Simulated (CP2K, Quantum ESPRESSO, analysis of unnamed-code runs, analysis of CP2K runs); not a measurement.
# Ga_Sn in SnO2 (P4_2/mnm): how far do the levels depend on the basis and the functional? (CP2K), part 2 of 2

Question: at which Fermi levels does Ga_Sn in SnO2 (P4_2/mnm) change its charge, and how much of the answer depends on the basis and the functional? The model is a cell of 72 host atoms with 1 Sn taken out and 1 Ga put in.

CP2K 2026.2; CP2K Gaussian and plane waves DFT, PBEsol, SR-DZVP basis, GTH potentials; charged supercells in a uniform background, point-charge correction with alignment at far sites; energies and band edges count from a defect-free reference that was run again at each level.

So far. Step 2 (Band edges): The gap at this level is 0.78 eV. The plane-wave run of the sampling test gives 0.91 eV with the same functional, on its own k-points and positions; whether basis, potentials, k-points or positions make the difference was not traced.

### 3. Relaxing each charge state (continued)

Level of this step: CP2K Gaussian and plane waves DFT, PBEsol, SR-DZVP basis, GTH potentials; relaxation of all atoms of a defect supercell (CP2K).

Spin density in the ab plane at fractional z = 0.672, through the centre, with atoms of Sn and O and Ga within 0.45 Å of it.

Values in e/Å³, 13 rows by 16 columns, each cell a mean:
```
0.00 0.00 0.00 0.00 0.00 0.00 0.00 0.00 0.00 0.00 0.00 0.00 0.00 0.00 0.00 0.00
0.00 0.00 0.00 0.00 0.01 0.02 0.00 0.00 0.00 0.00 0.00 0.00 0.01 0.02 0.00 0.00
0.00 0.00 0.00 0.00 0.00 0.01 0.01 0.00 0.00 0.00 0.00 0.00 0.00 0.01 0.01 0.00
0.00 0.00 0.01 0.00 0.00 0.00 0.00 0.00 0.00 0.01 0.02 0.00 0.00 0.00 0.00 0.00
0.00 0.01 0.03 0.01 0.00 0.00 0.00 0.00 0.00 0.03 0.10 0.03 0.00 0.00 0.00 0.00
0.00 0.00 0.00 0.00 0.00 0.00 0.00 0.00 0.00 0.00 0.02 0.02 0.00 0.00 0.00 0.00
0.00 0.00 0.00 0.00 0.00 0.00 0.00 0.00 0.00 0.00 0.00 0.00 0.00 0.00 0.00 0.00
0.00 0.00 0.00 0.00 0.01 0.05 0.00 0.00 0.00 0.00 0.00 0.00 0.00 0.01 0.00 0.00
0.00 0.00 0.00 0.00 0.01 0.08 0.06 0.00 0.00 0.00 0.00 0.00 0.01 0.02 0.01 0.00
0.00 0.00 0.00 0.00 0.00 0.01 0.01 0.00 0.00 0.00 0.00 0.00 0.00 0.00 0.00 0.00
0.00 0.01 0.02 0.01 0.00 0.00 0.00 0.00 0.00 0.01 0.02 0.00 0.00 0.00 0.00 0.00
0.00 0.00 0.01 0.01 0.00 0.00 0.00 0.00 0.00 0.00 0.01 0.01 0.00 0.00 0.00 0.00
0.00 0.00 0.00 0.00 0.00 0.00 0.00 0.00 0.00 0.00 0.00 0.00 0.00 0.00 0.00 0.00
```
Columns run along a (9.5 Å), rows up along b (9.5 Å). Atoms in or near the plane, at fractional coordinates: Sn at (0.00, 0.00), O at (0.15, 0.15), O at (0.35, 0.35), Sn at (0.00, 0.50), O at (0.15, 0.65), O at (0.34, 0.85), Sn at (0.50, 0.00), O at (0.66, 0.15), O at (0.85, 0.35), Ga at (0.50, 0.50), O at (0.65, 0.65), O at (0.85, 0.85).

Valence density in the ab plane at fractional z = 0.672, through the centre, with atoms of Sn and O and Ga within 0.45 Å of it. It is the smooth field of the valence electrons, not physical close to the nuclei.

Values in e/Å³, 13 rows by 16 columns, each cell a mean:
```
 0  0  0  0  0  0  0  0  0  0  0  0  0  0  0  0
 0  0  0  0  1  5  2  0  0  0  0  0  1  4  2  0
 0  0  0  0  1  3  2  0  0  0  0  0  1  4  2  0
 0  1  2  1  0  0  0  0  0  0  1  1  0  0  0  0
 0  2  6  2  0  0  0  0  0  2  6  2  0  0  0  0
 0  1  1  0  0  0  0  2  2  1  2  1  0  0  0  0
 0  0  0  0  0  0  1 11 14  1  0  0  0  0  0  0
 0  0  0  0  1  2  1  1  1  0  0  0  0  2  1  0
 0  0  0  0  1  5  3  0  0  0  0  0  1  6  3  0
 0  0  0  0  0  1  0  0  0  0  0  0  0  1  1  0
 0  1  5  2  0  0  0  0  0  1  4  2  0  0  0  0
 0  1  3  1  0  0  0  0  0  1  4  2  0  0  0  0
 0  0  0  0  0  0  0  0  0  0  0  0  0  0  0  0
```
Columns run along a (9.5 Å), rows up along b (9.5 Å). Atoms in or near the plane, at fractional coordinates: Sn at (0.00, 0.00), O at (0.15, 0.15), O at (0.35, 0.35), Sn at (0.00, 0.50), O at (0.15, 0.65), O at (0.34, 0.85), Sn at (0.50, 0.00), O at (0.66, 0.15), O at (0.85, 0.35), Ga at (0.50, 0.50), O at (0.65, 0.65), O at (0.85, 0.85).

The states that were run, at the zone centre alone, on 1 thread of Arm Neoverse V2, shared host:

```tsv
charge	moment (μB)	outcome	structures computed	largest displacement of a host atom from its site (Å)	lowest empty less highest filled level (eV)
−1	0	converged	14	0.09	0.69
0	1	converged	12	0.08	0.10
```

Against the host's sites the lattice moves most at charge −1 (0.09 Å); the smallest move among the states is 0.08 Å.

### 4. Corrections and levels

A charged cell interacts with its images and the background. The point-charge term, screened by the static dielectric constant, takes that out, and the potential far from the defect is aligned with the host's. Chemical potentials: Ga (alpha-Ga (Cmce)), O (O2 molecule) and Sn (alpha-Sn (diamond)), run alike.

By state, in eV; the first energy still holds the atoms taken out or put in:

```tsv
charge	moment (μB)	energy over the host, electrons at the valence top	point-charge term	potential shift at far sites	its spread	correction
−1	0	-1929.775	0.169	-0.011	0.112	0.180
0	1	-1929.770	0.000	-	-	0.000
```

Potentials at atomic sites for charge −1, some of the atoms; distances and the model charge refer to the site on which the defect was built:

```tsv
atom	distance from that site (Å)	potential less the host's (eV)	point-charge model (eV)
O51	1.971	0.439	0.230
Sn62	3.183	0.094	0.015
O35	3.684	-0.096	0.032
O6	3.793	-0.092	-0.020
O63	4.261	-0.176	-0.009
Sn32	4.755	-0.158	0.009
O29	4.847	-0.128	-0.056
O46	5.651	0.107	-0.055
Sn26	5.750	-0.201	-0.061
O4	6.216	-0.210	-0.079
Sn8	7.460	-0.077	-0.088
```

Over the charge states the far sites scatter by a standard deviation of up to 0.11 eV about the model, a measure of how poorly the alignment is known.

Limit set by the element alone; other compounds of these elements are not counted. Chemical potentials from the elements' reference states: O 0.00 eV, Sn -4.47 eV, Ga 0.00 eV. Formation energy by charge state (O-rich; gap 0.78 eV):

```tsv
charge	at valence top (eV)	at conduction bottom (eV)	correction included (eV)
0	-3.77	-3.77	0.00
−1	-3.59	-4.37	0.18
```

Fermi level (eV), lowest formation energy (eV) and a bar from the least value:
```
     0.00      -3.77 ##############################
     0.07      -3.77 ##############################
     0.14      -3.77 ##############################
     0.21      -3.81 ############################
     0.28      -3.88 #########################
     0.35      -3.95 #####################
     0.42      -4.02 ##################
     0.49      -4.09 ##############
     0.56      -4.16 ###########
     0.63      -4.23 #######
     0.71      -4.30 ####
     0.78      -4.37
```

Limit set by the element alone; other compounds of these elements are not counted. Chemical potentials from the elements' reference states: Sn 0.00 eV, O -2.23 eV, Ga 0.00 eV. Formation energy by charge state (Sn-rich; gap 0.78 eV):

```tsv
charge	at valence top (eV)	at conduction bottom (eV)	correction included (eV)
0	0.70	0.70	0.00
−1	0.87	0.10	0.18
```

(Fermi level (eV), lowest formation energy (eV)): (0.00, 0.70), (0.07, 0.70), (0.14, 0.70), (0.21, 0.66), (0.28, 0.59), (0.35, 0.52), (0.42, 0.45), (0.49, 0.38), (0.56, 0.31), (0.63, 0.24), (0.71, 0.17), (0.78, 0.10)

So at this level: (0/−1) at 0.18 eV (0.00 without the correction), in a gap of 0.78 eV. Before or after the correction (0/−1) lies near a band edge or past it: the carrier may then sit in a band, where the correction doesn't apply, so this need not be the level of a bound state. At the zone centre alone a defect band is sampled at one point, which in cells of this size can move these levels by tenths of an eV or more.

### 5. CP2K, HSE06, UZH-DZVP, ADMM, Γ

PBEsol makes the gap too small and spreads bound carriers. HSE06 mixes in exact exchange, which the auxiliary density matrix method (ADMM) makes affordable here, with the basis and potentials made for hybrids (UZH-DZVP); a short PBE run supplies the starting orbitals and screens the integrals. The structures are kept, so only the electrons respond.

The input, defect.inp:

```
&GLOBAL
  PROJECT defect
  RUN_TYPE ENERGY
  PRINT_LEVEL LOW
&END GLOBAL
&FORCE_EVAL
  METHOD QS
  &DFT
    BASIS_SET_FILE_NAME BASIS_MOLOPT_UZH
    BASIS_SET_FILE_NAME BASIS_ADMM_UZH
    POTENTIAL_FILE_NAME POTENTIAL_UZH
    CHARGE -1
    &AUXILIARY_DENSITY_MATRIX_METHOD
      ADMM_TYPE ADMM2
      EXCH_CORRECTION_FUNC PBEX
    &END AUXILIARY_DENSITY_MATRIX_METHOD
    WFN_RESTART_FILE_NAME start-RESTART.wfn
    &MGRID
      CUTOFF 500
      REL_CUTOFF 45
      NGRIDS 5
    &END MGRID
    &QS
      METHOD GPW
      MIN_PAIR_LIST_RADIUS -1
      EPS_DEFAULT 1.0E-10
    &END QS
    &SCF
      SCF_GUESS RESTART
      EPS_SCF 1.0E-6
      MAX_SCF 16
      &OT ON
        MINIMIZER DIIS
        PRECONDITIONER FULL_SINGLE_INVERSE
        ENERGY_GAP 0.001
      &END OT
      &OUTER_SCF ON
        EPS_SCF 1.0E-6
        MAX_SCF 12
      &END OUTER_SCF
    &END SCF
    &XC
      &XC_FUNCTIONAL
        &HYB_GGA_XC_HSE06
        &END HYB_GGA_XC_HSE06
      &END XC_FUNCTIONAL
      &HF
        FRACTION 0.25
        &SCREENING
          EPS_SCHWARZ 1.0E-6
          SCREEN_ON_INITIAL_P T
        &END SCREENING
        &MEMORY
          MAX_MEMORY 1265
        &END MEMORY
        &INTERACTION_POTENTIAL
          POTENTIAL_TYPE SHORTRANGE
          OMEGA 0.11
        &END INTERACTION_POTENTIAL
      &END HF
    &END XC
    &PRINT
      &MULLIKEN ON
        &EACH
          QS_SCF 0
          GEO_OPT 0
          CELL_OPT 0
          MD 0
        &END EACH
        ADD_LAST NUMERIC
      &END MULLIKEN
      &MO_CUBES ON
        NHOMO 8
        NLUMO 5
        WRITE_CUBE F
        &EACH
          QS_SCF 0
          GEO_OPT 0
          CELL_OPT 0
          MD 0
        &END EACH
        ADD_LAST NUMERIC
      &END MO_CUBES
      &E_DENSITY_CUBE ON
        STRIDE 2 2 2
        &EACH
          QS_SCF 0
          GEO_OPT 0
          CELL_OPT 0
          MD 0
        &END EACH
        ADD_LAST NUMERIC
      &END E_DENSITY_CUBE
      &V_HARTREE_CUBE ON
        STRIDE 2 2 2
        &EACH
          QS_SCF 0
          GEO_OPT 0
          CELL_OPT 0
          MD 0
        &END EACH
        ADD_LAST NUMERIC
      &END V_HARTREE_CUBE
    &END PRINT
  &END DFT
  &SUBSYS
    &CELL
      A 9.5296360000 0.0000000000 0.0000000000
      B 0.0000000000 9.5296360000 0.0000000000
      C 0.0000000000 0.0000000000 9.6224994000
      PERIODIC XYZ
    &END CELL
    &COORD
      Sn  2.3736780000 2.3806060000 1.6198570000
      Sn  -0.0018870000 0.0030780000 0.0131160000
[... 15 atom lines left out ...]
      O   3.3257340000 3.3788000000 6.4280410000
[... 15 atom lines left out ...]
      O   3.8694300000 5.6754540000 7.9756930000
[... 10 atom lines left out ...]
      O   5.6555720000 3.8583380000 4.9040630000
[... 5 atom lines left out ...]
      O   5.6568250000 3.8604520000 7.9764670000
[... 16 atom lines left out ...]
      Ga  4.7638040000 4.7677970000 6.4445600000
[... 2 atom lines left out ...]
      O   6.2058940000 6.1530070000 6.4284360000
      O   8.0521890000 8.0664040000 6.4274970000
    &END COORD
    &KIND Sn
      BASIS_SET DZVP-MOLOPT-PBE0-GTH-q4
      POTENTIAL GTH-PBE0-q4
      BASIS_SET AUX_FIT admm-dz-q4
    &END KIND
    &KIND O
      BASIS_SET DZVP-MOLOPT-PBE0-GTH-q6
      POTENTIAL GTH-PBE0-q6
      BASIS_SET AUX_FIT admm-dz-q6
    &END KIND
    &KIND Ga
      BASIS_SET DZVP-MOLOPT-PBE0-GTH-q13
      POTENTIAL GTH-PBE0-q13
      BASIS_SET AUX_FIT admm-dz-q13
    &END KIND
    &PRINT
      &ATOMIC_COORDINATES ON
      &END ATOMIC_COORDINATES
      &CELL ON
      &END CELL
    &END PRINT
  &END SUBSYS
  &PRINT
    &FORCES ON
    &END FORCES
  &END PRINT
&END FORCE_EVAL
```

The input, start.inp:

```
&GLOBAL
  PROJECT start
  RUN_TYPE ENERGY
  PRINT_LEVEL LOW
&END GLOBAL
&FORCE_EVAL
  METHOD QS
  &DFT
    BASIS_SET_FILE_NAME BASIS_MOLOPT_UZH
    BASIS_SET_FILE_NAME BASIS_ADMM_UZH
    POTENTIAL_FILE_NAME POTENTIAL_UZH
    CHARGE -1
    &MGRID
      CUTOFF 500
      REL_CUTOFF 45
      NGRIDS 5
    &END MGRID
    &QS
      METHOD GPW
      EPS_DEFAULT 1.0E-10
    &END QS
    &SCF
      SCF_GUESS ATOMIC
      EPS_SCF 1.0E-4
      MAX_SCF 16
      &OT ON
        MINIMIZER DIIS
        PRECONDITIONER FULL_ALL
        ENERGY_GAP 0.001
      &END OT
      &OUTER_SCF ON
        EPS_SCF 1.0E-4
        MAX_SCF 12
      &END OUTER_SCF
    &END SCF
    &XC
      &XC_FUNCTIONAL PBE
      &END XC_FUNCTIONAL
    &END XC
    &PRINT
      &MULLIKEN ON
        &EACH
          QS_SCF 0
          GEO_OPT 0
          CELL_OPT 0
          MD 0
        &END EACH
        ADD_LAST NUMERIC
      &END MULLIKEN
      &MO_CUBES ON
        NHOMO 8
        NLUMO 5
        WRITE_CUBE F
        &EACH
          QS_SCF 0
          GEO_OPT 0
          CELL_OPT 0
          MD 0
        &END EACH
        ADD_LAST NUMERIC
      &END MO_CUBES
    &END PRINT
  &END DFT
  &SUBSYS
    &CELL
      A 9.5296360000 0.0000000000 0.0000000000
      B 0.0000000000 9.5296360000 0.0000000000
      C 0.0000000000 0.0000000000 9.6224994000
      PERIODIC XYZ
    &END CELL
    &COORD
      Sn  2.3736780000 2.3806060000 1.6198570000
      Sn  -0.0018870000 0.0030780000 0.0131160000
[... 15 atom lines left out ...]
      O   3.3257340000 3.3788000000 6.4280410000
[... 15 atom lines left out ...]
      O   3.8694300000 5.6754540000 7.9756930000
[... 10 atom lines left out ...]
      O   5.6555720000 3.8583380000 4.9040630000
[... 5 atom lines left out ...]
      O   5.6568250000 3.8604520000 7.9764670000
[... 16 atom lines left out ...]
      Ga  4.7638040000 4.7677970000 6.4445600000
[... 2 atom lines left out ...]
      O   6.2058940000 6.1530070000 6.4284360000
      O   8.0521890000 8.0664040000 6.4274970000
    &END COORD
    &KIND Sn
      BASIS_SET DZVP-MOLOPT-PBE0-GTH-q4
      POTENTIAL GTH-PBE0-q4
    &END KIND
    &KIND O
      BASIS_SET DZVP-MOLOPT-PBE0-GTH-q6
      POTENTIAL GTH-PBE0-q6
    &END KIND
    &KIND Ga
      BASIS_SET DZVP-MOLOPT-PBE0-GTH-q13
      POTENTIAL GTH-PBE0-q13
    &END KIND
    &PRINT
      &ATOMIC_COORDINATES ON
      &END ATOMIC_COORDINATES
      &CELL ON
      &END CELL
    &END PRINT
  &END SUBSYS
  &PRINT
    &FORCES ON
    &END FORCES
  &END PRINT
&END FORCE_EVAL
```

Run with:

```console
$ OMP_NUM_THREADS=1 cp2k.psmp -i start.inp -o start.out
$ OMP_NUM_THREADS=1 cp2k.psmp -i defect.inp -o defect.out
```

Numbers of over 12 decimals in the logs are rounded to 6 here.

Output:

```text
CP2K| version string:                                       CP2K version 2026.2
 CP2K| Input file name                                                defect.inp

[...]
GLOBAL| Basis set file name                                    BASIS_MOLOPT_UZH
 GLOBAL| Potential file name                                       POTENTIAL_UZH
[...]
GLOBAL| Project name                                                     defect
 GLOBAL| Run type                                                         ENERGY
[...]
GLOBAL| Total number of message passing processes                             1
 GLOBAL| Number of threads for this process                                    1
[...]
CELL| Volume [angstrom^3]:                                           873.857298
 CELL| Vector a [angstrom]:       9.530     0.000     0.000   |a| =     9.529636
 CELL| Vector b [angstrom]:       0.000     9.530     0.000   |b| =     9.529636
 CELL| Vector c [angstrom]:       0.000     0.000     9.622   |c| =     9.622499
 CELL| Angle (b,c), alpha [degree]:                                    90.000000
 CELL| Angle (a,c), beta  [degree]:                                    90.000000
 CELL| Angle (a,b), gamma [degree]:                                    90.000000
 CELL| Numerically orthorhombic:                                             YES
 CELL| Periodicity                                                           XYZ

[...]
TOTAL NUMBERS AND MAXIMUM NUMBERS

  Total number of            - Atomic kinds:                                   3
                             - Atoms:                                         72
                             - Shell sets:                                    72
[...]
Hartree-Fock Exchange energy:                               -37.490353

  Total energy:                                              -925.154737

  outer SCF iter =    1 RMS gradient =   0.86E-06 energy =       -925.1547374705
  outer SCF loop converged in   1 iterations or   12 steps

 The electron density is written in Cube    file format to the file:

 defect-ELECTRON_DENSITY-1_0.cube

 !-----------------------------------------------------------------------------!
                     Mulliken Population Analysis

 #  Atom  Element  Kind  Atomic population                           Net charge
       1     Sn       1          1.800151                              2.199849
       2     Sn       1          1.819716                              2.180284
       3     O        2          7.110907                             -1.110907
[...]
71     O        2          7.013382                             -1.013382
      72     O        2          7.100396                             -1.100396
 # Total charge                            394.000000                 -1.000000

 !-----------------------------------------------------------------------------!

  Eigenvalues of the occupied subspace spin            1
 ---------------------------------------------
      -0.63459492     -0.61010074     -0.60615258     -0.60609739
      -0.60591077     -0.60534447     -0.59981809     -0.59064647
      -0.58987822     -0.58894112     -0.58744281     -0.58732691
[...]
0.11127719      0.11509402      0.11553386      0.11666358
       0.13390076
 Fermi Energy [eV] :    3.643625

  Using OT eigensolver for additional unoccupied orbitals spin            1
  Lowest Eigenvalues of the unoccupied subspace spin            1
 -----------------------------------------------------
 OT| Eigensolver reached convergence in 79 iterations
       0.21293345      0.33453016      0.33623235      0.33724962
       0.33825640

 HOMO - LUMO gap [eV] :    2.150589

 ENERGY| Total FORCE_EVAL ( QS ) energy [hartree]           -925.154737
```

By state, in eV; the first energy still holds the atoms taken out or put in:

```tsv
charge	moment (μB)	energy over the host, electrons at the valence top	point-charge term	potential shift at far sites	its spread	correction
−1	0	-1953.295	0.169	-0.014	0.117	0.183
0	1	-1953.456	0.000	-	-	0.000
```

Against the first level the gap goes from 0.78 to 2.24 eV, and the level that moves most, (0/−1), from 0.18 to 0.34 eV; counted from the conduction bottom it moves by 1.30 eV, so it follows the valence band more closely, by this count alone (no common zero is set between the two levels of method).

### 6. Side by side

Gap and levels in eV, each above its own valence top:

```tsv
level of method	gap	(0/−1)	runs
CP2K, PBEsol, SR-DZVP, Γ	0.78	0.18	relaxations
CP2K, HSE06, UZH-DZVP, ADMM, Γ	2.24	0.34	single points
```

### 7. Summary of results

```
gap of the host (CP2K, PBEsol)                    : 0.78 eV
gap with HSE06                                    : 2.24 eV
level (0/minus 1), CP2K, PBEsol, SR-DZVP, Γ       : 0.18 eV above the valence top, near a band edge before or after the correction
level (0/minus 1), CP2K, HSE06, UZH-DZVP, ADMM, Γ : 0.34 eV above the valence top
```

At the level trusted most (CP2K, HSE06, UZH-DZVP, ADMM, Γ) the charge changes at 0.34 eV (0/−1) above the valence top, in a gap of 2.24 eV. HSE06, with its own basis and potentials, opens the gap by 1.47 eV, and the levels move by 0.17 eV against the valence top; a relaxation under the hybrid, not done here, would move them further. CP2K warns that the screened exchange reaches further than half the cell and that total energies may suffer; neither this nor the small auxiliary basis was tested against a larger cell or plane waves, so the hybrid's gap and levels are rough. Only the charges −1 and 0 were placed; others may be stable too. Compounds of Ga with the host's elements are not counted; they lower the chemical potential of the dopant and raise these formation energies. Keep in mind: sampling at the zone centre alone can move energies of charged and open-shell states by tenths of an eV or more in cells of this size; where a gas molecule sets a chemical potential or the host's formation energy, its binding is uncorrected; spin–orbit coupling, which can matter with heavy atoms, is left out.

Comparison with the measured values:

```
                             quantity  measured       CP2K HSE06      CP2K PBEsol
band gap (least gap of the host) (eV)       3.6  2.24 (-1.36 eV)  0.78 (-2.82 eV)
```

Measured values from pmc:11656248 (2024).

Verdict: For the band gap, of the levels listed nearest comes CP2K HSE06 (-1.36 eV) and farthest CP2K PBEsol (-2.82 eV). Local and semilocal functionals usually give gaps below the measured ones. Spin-orbit coupling, left out here, can change the gap with such heavy elements. Zero-point and thermal motion shift the measured gap.

[Logs are printed without paths, hosts, clocks, repeated set-up lines and the standing remarks that a program may print on its own settings, such as how far it seeks lower states.]

[Hosts, paths, dates, database ids (printed as entryN), source tags and the programs' standing remarks are cut or masked in the printed files.]

[For some hosts the program warned that the k-mesh of the response run may be too coarse for force constants and the static dielectric constant; such warnings are not shown here.]

[Charge tables in the logs are Mulliken or Hirshfeld populations, whose sizes and signs can differ; where basis functions stand at a vacancy, SIESTA counts their charge against the missing atom's valence.]

[In relaxation paths of CP2K, step 0 can be the structure after the first move, since the trajectory file begins there, and the last row can be the final structure solved once more.]

[This study's Quantum ESPRESSO runs used version 7.5.]
